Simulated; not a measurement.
## The valence band of SrCdSiS4 as photoemission sees it

What would valence photoemission of SrCdSiS4 look like, and what sets its shape? Spin–orbit coupling is left out of the bands unless a step names it.

Main program and level: unnamed code; DFT, r2SCAN, plane-wave PAW, default files, scalar-relativistic, in the first sound run; inputs show where later runs differ.

**What experiment says.**

“Rational design via dual-site aliovalent substitution leads to an outstanding IR nonlinear optical material with well-balanced comprehensive properties” (2022, pmc:9491097) reports for SrCdSiS4, orthorhombic layered, by UV-vis-NIR diffuse reflectance (polycrystalline sample from solid-state reaction): band gap (optical gap from diffuse reflectance (Kubelka-Munk)) 3.61 eV [powder absorption edge from Kubelka-Munk function; the gap is indirect according to the …].

## 1. The structure

The structure is orthorhombic, space group Ama2 (No. 40). Conventional cell: a = 10.282 Å, b = 10.155 Å, c = 6.370 Å, α = 90.00°, β = 90.00°, γ = 90.00°. Nearest to Cd lie 4 S at 2.44 to 2.65 Å and 1 Si at 3.12 Å. Nearest to Sr lie 8 S at 3.02 to 3.16 Å and 2 Si at 3.85 Å. Nearest to S lie 1 Si at 2.11 Å and 1 Cd at 2.65 Å and 2 Sr at 3.14 Å. Nearest to S lie 1 Si at 2.14 Å and 1 Cd at 2.44 Å and 2 Sr at 3.02 Å. Nearest to S lie 1 Si at 2.14 Å and 1 Cd at 2.59 Å and 2 Sr at 3.14 to 3.16 Å. Nearest to Si lie 5 S at 2.11 to 3.85 Å and 2 Cd at 3.12 to 3.66 Å and 2 Sr at 3.85 Å. Farther neighbours and most contacts between anions are not listed.

## 2. Self-consistent run, DOS and bands

The base run gives the projected DOS, from which the spectra are built. The DOS is taken on a denser mesh than the density.

Input file input.yaml:

```yaml
crystal:
  lattice:
    - [10.2821, 0.0, 0.0]
    - [0.0, 5.07755, 3.18495]
    - [0.0, -5.07755, 3.18495]
  atoms:
    - { symbol: Cd, position: [0.25, 0.61211, 0.27383] }
    - { symbol: Cd, position: [0.75, 0.27383, 0.61211] }
    - { symbol: Sr, position: [0.5, 0.0, 0.0] }
    - { symbol: Sr, position: [0.0, 0.0, 0.0] }
    - { symbol: S, position: [0.25, 0.1958, 0.3282] }
    - { symbol: S, position: [0.75, 0.3282, 0.1958] }
    - { symbol: S, position: [0.25, 0.9147, 0.7091] }
    - { symbol: S, position: [0.75, 0.7091, 0.9147] }
    - { symbol: S, position: [0.9166, 0.9133, 0.4641] }
    - { symbol: S, position: [0.0834, 0.4641, 0.9133] }
    - { symbol: S, position: [0.5834, 0.9133, 0.4641] }
    - { symbol: S, position: [0.4166, 0.4641, 0.9133] }
    - { symbol: Si, position: [0.25, 0.2701, 0.7057] }
    - { symbol: Si, position: [0.75, 0.7057, 0.2701] }
kpoints:
  mp_grid: { grid: [2, 4, 4] }
  band_path:
    path:
      - [[0.0, 0.0, 0.0], [0.0, 0.5, -0.5], [0.0, 0.651636, -0.348364]]
      - [[0.0, 0.348364, 0.348364], [0.0, 0.0, 0.0], [0.5, 0.0, 0.0], [0.5, 0.348364, 0.348364]]
      - [[0.5, 0.651636, -0.348364], [0.5, 0.5, -0.5], [0.0, 0.5, -0.5]]
      - [[0.0, 0.0, 0.0], [0.0, 0.5, 0.0], [0.5, 0.5, 0.0]]
    npoints: 6
scf:
  occupations: { method: fermi_dirac, width: 0.02 }
  n_extra_bands: 32
hamiltonian:
  xc: r2scan
  pseudopotentials: { kind: paw }
output:
  forces: true
  stress: true
  dos:
    projected: true
    de: 0.05
    e_range: [-28, 12]
    nscf_kmesh: { grid: [4, 8, 8] }
  fatbands: true
```

Launch:

```sh
$ dft run input.yaml --threads 4 --pin off --max-ram 8192MiB --backend cpu --events-out ev --progress --plain --runs-dir out
```

Numbers of over 12 decimals in the logs are rounded to 6 here.

Log:

```text
scf.n_extra_bands = 32 over 58 filled bands (N_el = 116.0): the run solves 90 bands
Engine: dft, aarch64-unknown-linux-gnu
Pseudopotentials: kind: paw
Pseudopotential: Cd, paw, valence charge 20, recommended cutoff 500 eV (meta_gga), Cd.paw
Pseudopotential: Sr, paw, valence charge 10, recommended cutoff 500 eV (meta_gga), Sr.paw
Pseudopotential: S, paw, valence charge 6, recommended cutoff 500 eV (meta_gga), S.paw
Pseudopotential: Si, paw, valence charge 4, recommended cutoff 500 eV (meta_gga), Si.paw
Functional definition: r2SCAN
  parameter k0 = 0.174
  parameter k1 = 0.065
  parameter a1 = 4.9479
  exchange = r2scan_x(k0 = k0, k1 = k1, a1 = a1)
  correlation = r2scan_c
Crystal: 14 atoms, lattice volume = 332.559 Å³
Basis set: ecut = 500 eV, 8417 PW (Γ), exchange–correlation on 300×180×180 points (64 copies of the dense FFT grid, shifted against one another)
Bands: 90, of which v1, the nominal top of the filled ones, is band 58 counted from 1 (57 counted from 0)
Symmetry: 4 space group operations
Space group: Ama2 (ITA 40), of the structure as read, at distance tolerance 6.9e-5 Å
k-points: 14 of 32 (time reversal used)
Non-local potential: Cd, projectors of the file, l = 0: 3, l = 1: 2, l = 2: 2, l = 3: 1
Non-local potential: Sr, projectors of the file, l = 0: 3, l = 1: 2, l = 2: 2
Non-local potential: S, projectors of the file, l = 0: 2, l = 1: 2, l = 2: 2
Non-local potential: Si, projectors of the file, l = 0: 2, l = 1: 2, l = 2: 2
PAW form: soft (Blöchl's): semilocal exchange-correlation on the pseudo side does not see the compensation charge
PAW frozen core: Cd, regenerated for the run's functional (the file was generated under x = pbe(κ = 0.804, μ = 0.219515), c = pbe(β = 0.066725))
PAW frozen core: Sr, regenerated for the run's functional (the file was generated under x = pbe(κ = 0.804, μ = 0.219515), c = pbe(β = 0.066725))
PAW frozen core: S, regenerated for the run's functional (the file was generated under x = pbe(κ = 0.804, μ = 0.219515), c = pbe(β = 0.066725))
PAW frozen core: Si, regenerated for the run's functional (the file was generated under x = pbe(κ = 0.804, μ = 0.219515), c = pbe(β = 0.066725))
PAW one-centre angular grid: Cd, 590 points (default); XC on 160 Gauss nodes
PAW one-centre angular grid: Sr, 302 points (default); XC on 160 Gauss nodes
PAW one-centre angular grid: S, 302 points (default); XC on 160 Gauss nodes
PAW one-centre angular grid: Si, 302 points (default); XC on 160 Gauss nodes
Initial density: superposition of atomic densities (neutral atoms: chi_scale 0, normalization atom), corrected by the library's trained network
Initial wavefunctions: pseudopotential atomic-orbital guess
Functional: x = r2scan, c = r2scan; τ floored in thin density (d = 2e-4 eV/Å³)
SCF iter   1: F=—  HF=-32189.656575 eV  |F-HF|=—  |Δ(HF+E_count)|=         —  Δρ=5.01e-3  dr2=6.63e-2  dr2_τ=1.38e-1  ethr=1.77e-3  ⟨swp⟩=7.6  Hψ=6623  notcnv=0  defer=147
preconditioner: auto → Resta (q_TF=auto, 2.289 Å⁻¹)  ε∞=3.1  [insulator: Δε(μ)=3.252 eV  Ē_g=13.861 eV  σ=0.020 eV  W_gap=1.00  n_scr=66 (ndim 8)  ℏωp=20.0 eV  f_vac=0.044  D(μ)=0.00/eV (n_scr^D=0)  ε∞_Penn≈3.1]
SCF iter   2: F=—  HF=-32189.834022 eV  |F-HF|=—  |Δ(HF+E_count)|=   1.77e-1  Δρ=3.01e-3  dr2=2.04e-2  dr2_τ=1.24e-3  ethr=5.72e-5  ⟨swp⟩=2.9  Hψ=2296  notcnv=0  defer=351
SCF iter   3: F=—  HF=-32189.832873 eV  |F-HF|=—  |Δ(HF+E_count)|=   1.15e-3  Δρ=6.06e-4  dr2=9.64e-4  dr2_τ=1.10e-4  ethr=1.76e-5  ⟨swp⟩=2.1  Hψ=1434  notcnv=0  defer=351
SCF iter   4: F=—  HF=-32189.832881 eV  |F-HF|=—  |Δ(HF+E_count)|=   7.66e-6  Δρ=1.46e-4  dr2=6.19e-5  dr2_τ=5.29e-6  ethr=8.31e-7  ⟨swp⟩=2.1  Hψ=1699  notcnv=0  defer=351
SCF iter   5: F=—  HF=-32189.832593 eV  |F-HF|=—  |Δ(HF+E_count)|=   2.88e-4  Δρ=4.99e-5  dr2=7.93e-6  dr2_τ=4.98e-7  ethr=5.34e-8  ⟨swp⟩=2.3  Hψ=1560  notcnv=0  defer=351
SCF iter   6: F=—  HF=-32189.832596 eV  |F-HF|=—  |Δ(HF+E_count)|=   3.06e-6  Δρ=1.06e-5  dr2=5.04e-7  dr2_τ=4.38e-8  ethr=6.83e-9  ⟨swp⟩=2.0  Hψ=1673  notcnv=0  defer=351
SCF iter   7: F=-32189.832596 eV  HF=-32189.832596 eV  |F-HF|=1.44e-8  |Δ(HF+E_count)|=   3.68e-7  Δρ=2.66e-6  dr2=3.80e-8  dr2_τ=4.15e-9  ethr=8.62e-11  ⟨swp⟩=14.4  Hψ=7850  notcnv=0
SCF 1 converged in 7 iterations: F = -32189.832596 eV  dr2 = 3.80e-8
  greatest PAW one-centre occupation: 1.002 electrons in one spin orbital (limit 2), on the Cd atom at site 1 (counted from 0), in its partial waves of l = 1
NSCF: frozen V_eff on 58 k-points
NSCF: frozen V_eff on 63 k-points
SCF converged after 7 iterations
Free energy (F): -32189.832596 eV
Harris-Foulkes:  -32189.832596 eV  (|F-HF|=1.44e-8)
Internal energy: -32189.832596 eV  (E = F + TS)
E sigma→0 (E₀):  -32189.832596 eV
Fermi energy:    7.258392 eV
--- Per-component energies (eV) ---
  E_band       = -1353.059015
  E_kinetic    = 2446.927344
  E_local      = -11440.577951  (includes V_loc(G=0)·N_el)
  E_nonlocal   = 745.761746
  E_hartree    = 4882.728537
  E_xc         = -1506.853346
  E_vxc        = -1711.410923  (∫ρ·V_xc dr)
  E_paw        = -19559.426660  (= ΣΔE_a)
  E_vpaw       = -1252.795523  (= ΣTr[D̂ρ^β])
  E_aug_tail   = 0.000026  (compensation charges beyond the density's cutoff)
  E_vtau       = 93.579951  (kinetic-family band-sum trace: ∫τ·v_τ [+ j·A + Jᵃ·Aᵃ] dr)
  E_ewald      = -7755.939678
  E_core_change = -2.452614  (= ΣΔE_core)
  E_smearing   = -0.000000  (= −TS)
  E_closure    = 0.000000  (closes the sum)
  Σ components = -32189.832596   (vs F -32189.832596, Δ=0.00e0)
--- Forces (eV/Å), atoms counted from 1 ---
  atom   1  Cd     0.00000000    -0.00888818    -0.07751269
  atom   2  Cd     0.00000000     0.00888818    -0.07751269
  atom   3  Sr     0.00000000     0.00000000     0.01303441
  atom   4  Sr     0.00000000     0.00000000     0.01303441
  atom   5  S      0.00000000     0.06554375    -0.00189470
  atom   6  S      0.00000000    -0.06554375    -0.00189470
  atom   7  S      0.00000000    -0.14398805     0.03181991
  atom   8  S      0.00000000     0.14398805     0.03181991
  atom   9  S      0.00357346    -0.00360114    -0.04138025
  atom  10  S     -0.00357346     0.00360114    -0.04138025
  atom  11  S     -0.00357346    -0.00360114    -0.04138025
  atom  12  S      0.00357346     0.00360114    -0.04138025
  atom  13  Si     0.00000000     0.07540053     0.11729420
  atom  14  Si     0.00000000    -0.07540053     0.11729420
  max |Σ_I F_I| component: 3.87e-5 eV/Å
--- Stress (GPa, compression-positive) ---
        0.717085       0.000000       0.000000
        0.000000       0.823958       0.000000
        0.000000       0.000000       0.957321
  P = ⅓ Tr σ = 0.8328 GPa (8.328 kbar)
--- Band table (eV; the first three rows and the last of 14) ---
  k-point 0: bands = [... 54 lower, 5.0473, 5.0776, 5.1730, 5.2504, 8.9348, 9.6531, 9.9008, 10.1946, ... 28 higher]
  k-point 1: bands = [... 54 lower, 4.7201, 4.9063, 5.1132, 5.2960, 9.1028, 9.3667, 10.2477, 10.3442, ... 28 higher]
  k-point 2: bands = [... 54 lower, 4.7892, 4.9412, 5.0826, 5.2245, 8.9035, 9.5107, 10.0279, 10.2177, ... 28 higher]
  k-point 13: bands = [... 54 lower, 5.0688, 5.0688, 5.4953, 5.4953, 9.3688, 9.3688, 10.3282, 10.3282, ... 28 higher]
```

It took 3.9 min on 4 threads of Arm Neoverse V2, shared host; peak memory 2.4 GiB.

Reading the cycles: dr2 is the Hartree energy of the density residual (eV), the measure of convergence; HF is the Harris–Foulkes estimate of the energy, which meets the free energy F at convergence.

Numbers from this step:

- free energy: -32189.8326 eV
- Fermi energy: 7.258 eV
- symmetry operations: 4
- pressure: 0.8328 GPa
- gap on the k-mesh: 3.274 eV
- zero of energy: valence-band maximum
- share of occupied states in no projected shell: 0.0125 of the occupied states in the window
- gap on the path: 3.274 eV
- least direct gap on the path: 3.348 eV
- valence top on path: 0 eV

The electronic bands at the labelled points (eV, zero at the valence-band maximum; v1 is the highest filled band, c1 the lowest empty one):

```
     point     v4     v3     v2     v1    c1    c2    c3    c4
         Γ  -0.58  -0.55  -0.46  -0.38  3.31  4.02  4.27  4.57
   halfway  -0.75  -0.68  -0.43  -0.26  3.58  3.87  4.36  4.66
         Y  -0.34  -0.33  -0.11   0.00  3.35  4.00  4.39  4.70
   halfway  -0.37  -0.37  -0.13  -0.09  3.51  3.79  4.42  4.69
        F0  -0.52  -0.48  -0.34  -0.22  3.60  3.90  3.98  4.65
jump to Δ0  -0.52  -0.48  -0.34  -0.22  3.60  3.90  3.98  4.65
   halfway  -0.97  -0.74  -0.53  -0.38  3.54  3.55  4.57  4.62
         Γ  -0.58  -0.55  -0.46  -0.38  3.31  4.02  4.27  4.57
   halfway  -0.60  -0.57  -0.57  -0.53  3.48  3.97  4.40  4.50
         Z  -0.75  -0.75  -0.56  -0.56  3.79  3.79  4.42  4.42
   halfway  -0.78  -0.78  -0.55  -0.55  3.53  3.53  4.78  4.78
        B0  -0.55  -0.55  -0.39  -0.39  3.71  3.71  4.35  4.35
jump to G0  -0.55  -0.55  -0.39  -0.39  3.71  3.71  4.35  4.35
   halfway  -0.56  -0.56  -0.19  -0.19  3.73  3.73  4.63  4.63
         T  -0.56  -0.56  -0.13  -0.13  3.74  3.74  4.70  4.70
   halfway  -0.41  -0.35  -0.21  -0.04  3.49  3.92  4.51  4.66
         Y  -0.34  -0.33  -0.11   0.00  3.35  4.00  4.39  4.70
 jump to Γ  -0.58  -0.55  -0.46  -0.38  3.31  4.02  4.27  4.57
   halfway  -0.91  -0.72  -0.52  -0.33  3.47  3.74  4.62  4.71
         S  -0.84  -0.69  -0.55  -0.41  3.27  3.88  4.40  4.59
   halfway  -0.86  -0.68  -0.53  -0.41  3.34  3.89  4.39  4.50
         R  -0.91  -0.67  -0.51  -0.42  3.40  3.90  4.32  4.51
```

Of the projections kept (Cd s, Cd d, Sr s, S s, S p, Si s, Si p, not projected), the largest for each band there; the rest of the weight can lie on other orbitals:

```
point        v4        v3        v2        v1                  c1         c2                  c3                  c4
    Γ  S p 0.96  S p 0.96  S p 0.93  S p 0.95           Cd s 0.38  Cd s 0.32  not projected 0.78            S p 0.26
    Y  S p 0.92  S p 0.96  S p 0.96  S p 0.94  not projected 0.36  Cd s 0.35  not projected 0.40  not projected 0.32
   F0  S p 0.93  S p 0.95  S p 0.93  S p 0.95           Cd s 0.37  Cd s 0.36  not projected 0.39  not projected 0.34
   Δ0  S p 0.93  S p 0.95  S p 0.93  S p 0.95           Cd s 0.37  Cd s 0.36  not projected 0.39  not projected 0.34
    Γ  S p 0.96  S p 0.96  S p 0.93  S p 0.95           Cd s 0.38  Cd s 0.32  not projected 0.78            S p 0.26
    Z  S p 0.92  S p 0.92  S p 0.96  S p 0.96           Cd s 0.44  Cd s 0.44  not projected 0.63  not projected 0.63
```

The DOS has structure finer than the step of the table below, so its rows give means over 1 eV, whole bins alone (the curve runs from -18.1 to 8.95 eV). Peaks (eV: height): total -16.5: 102, -12.1: 28.2, -7.7: 77.7, -0.5: 20.8; S 3p -1.8: 13.4, -1.4: 15.6, -0.7: 15.0, -0.5: 19.5; Cd 4d -7.7: 73.3; S 3s -13.7: 11.3, -12.1: 22.7; Si 3p -12.1: 3.77, -3.9: 2.65, 4.7: 2.34, 5.3: 2.41.

* holds the states left over by the projection beside any projected weight of its own, shared among the starred shells. DOS against E, zero at the valence-band maximum; means over each step; 7 of 12 lines; values in states/eV/cell:

```
E (eV)  total     S 3p    Cd 4d     S 3s    Si 3p    Cd 5s    Si 3s
   -17   9.26   0.0944   7.5e-4    0.118   0.0252  0.00675   0.0127
   -16   2.74   0.0273   1.8e-4   0.0232  0.00563  0.00128  0.00166
   -15      0        0        0        0        0        0        0
   -14   4.00    0.254   0.0338     2.36   0.0154    0.102    0.996
   -13  0.582  0.00564   0.0149    0.433   0.0845   0.0206  0.00330
   -12   11.4   0.0784    0.284     9.04     1.58    0.119   0.0256
   -11      0        0        0        0        0        0        0
   -10      0        0        0        0        0        0        0
    -9      0        0        0        0        0        0        0
    -8   20.0    0.778     18.6    0.296    0.130  0.00691    0.112
    -7  0.202   0.0911  0.00756   0.0310   6.4e-4  0.00985   0.0530
    -6   3.80     1.61    0.358    0.813   0.0209   0.0959    0.801
    -5   1.31    0.842   0.0436   0.0821    0.201    0.116  0.00498
    -4   7.78     5.34    0.123    0.397     1.25    0.436   0.0265
    -3   7.46     5.42    0.102    0.359    0.881    0.380   0.0137
    -2   10.3     9.24    0.106    0.138    0.135   0.0830   0.0164
    -1   14.1     13.2    0.173   0.0749   0.0908   0.0391   0.0165
     0   3.04     2.86   0.0726  0.00689   0.0125  0.00517   9.5e-4
     1      0        0        0        0        0        0        0
     2      0        0        0        0        0        0        0
     3  0.847    0.200  0.00246   0.0334   0.0596    0.332   0.0391
     4   4.62     1.05  0.00782    0.194    0.412     1.21    0.302
     5   11.1     1.81  0.00883    0.491     1.77    0.446    0.733
     6   11.5     1.26  0.00678    0.335     1.74    0.197    0.219
     7   12.7    0.921  0.00423    0.190    0.860    0.117    0.128
     8   10.2    0.663  0.00260    0.114    0.512   0.0762   0.0883
```

Simulated valence spectra by photon energy, shown to 13 eV, since a deeper line would dwarf them at some energies; the 100 % can be that line's tail at the edge; this run's widths, added to any smearing of the DOS itself: Gaussian 0.35 eV, Lorentzian 0.1 eV. The intensity by binding energy, zero at the valence-band maximum; values in % of the maximum within 13 eV:

```
binding energy (eV)  21.2 eV   60 eV  400 eV  1486.7 eV  8047.8 eV
                 -1    0.891  0.0494   0.111     0.0553     0.0700
                  0     12.2   0.546    1.36      0.573      0.505
                  1     97.5    3.77    10.3       4.01       3.60
                  2     77.1    3.09    8.35       3.44       4.29
                  3     43.8    2.20    5.56       2.75       6.62
                  4     50.3    2.73    6.66       3.35       8.04
                  5     3.94   0.372   0.697      0.457       1.04
                  6     16.1    2.77    4.94       4.25       11.4
                  7     2.40    2.04    2.15       2.11       2.37
                  8     42.2    47.7    48.2       47.9       47.3
                  9    0.671   0.648   0.683      0.678      0.788
                 10    0.248   0.208   0.254      0.256      0.468
                 11    0.143   0.157   0.279      0.296      0.954
                 12        -    5.61    14.5       15.9       67.4
```

Maxima picked by a test of local sharpness, so broad peaks and shoulders can be missing; peaks within 0.45 eV of a curve's cut are left out. Valence peaks, by row:

```
photon energy (eV)  binding energy (eV)  height (% of the maximum within 13 eV)  main shell  its share (%)
              21.2                7.721                                   80.74       Cd 4d          88.57
              21.2                6.221                                    24.9        S 3p           86.2
              21.2                3.871                                   54.17        S 3p          95.65
              21.2                3.271                                   52.11        S 3p          95.67
              21.2                1.371                                    99.5        S 3p          96.82
              21.2               0.7212                                     100        S 3p          97.08
                60                16.57                                   4.183       Sr 4p          94.28
                60                12.22                                   8.133        S 3s          75.57
                60                7.721                                     100       Cd 4d          99.42
                60                6.171                                   4.024       Cd 4d          55.73
               400                16.57                                   35.32       Sr 4p          98.13
               400                13.77                                   7.877        S 3s          72.76
               400                12.22                                   21.36        S 3s          88.76
               400                7.721                                     100       Cd 4d          98.33
               400                6.221                                   7.351       Cd 4d          29.83
               400                3.871                                   7.139        S 3p          73.44
               400                3.321                                   6.714        S 3p           75.1
               400               0.6712                                   10.76        S 3p          91.23
              1487                16.57                                   56.26       Sr 4p          98.97
              1487                13.77                                   8.543        S 3s          76.17
              1487                12.22                                   23.36        S 3s          92.16
              1487                7.721                                     100       Cd 4d          98.87
              1487                6.171                                   6.269       Cd 4d          35.58
              8048                16.57                                   179.7       Sr 4p          98.72
              8048                13.77                                   37.09        S 3s          78.78
              8048                12.22                                     100        S 3s          96.67
              8048                7.721                                    96.5       Cd 4d          96.04
              8048                6.221                                    17.4        S 3s          53.36
              8048                3.921                                    8.29        S 3s          39.37
              8048                3.271                                   7.353        S 3s          42.73
```

(Continued in part 2 of 5.)

[Logs are printed without paths, hosts, clocks, repeated set-up lines and the standing remarks that a program may print on its own settings, such as how far it seeks lower states.]

[Hosts, paths, dates, database ids (printed as entryN), source tags and the programs' standing remarks are cut or masked in the printed files.]

[Maps of the electrostatic potential energy from the program leave out the sawtooth potential of an applied field or a dipole correction, so their vacuum need not be flat; work functions include it.]

[Peak lists hold at most the 14 tallest peaks of each spectrum; further lines can be left out.]
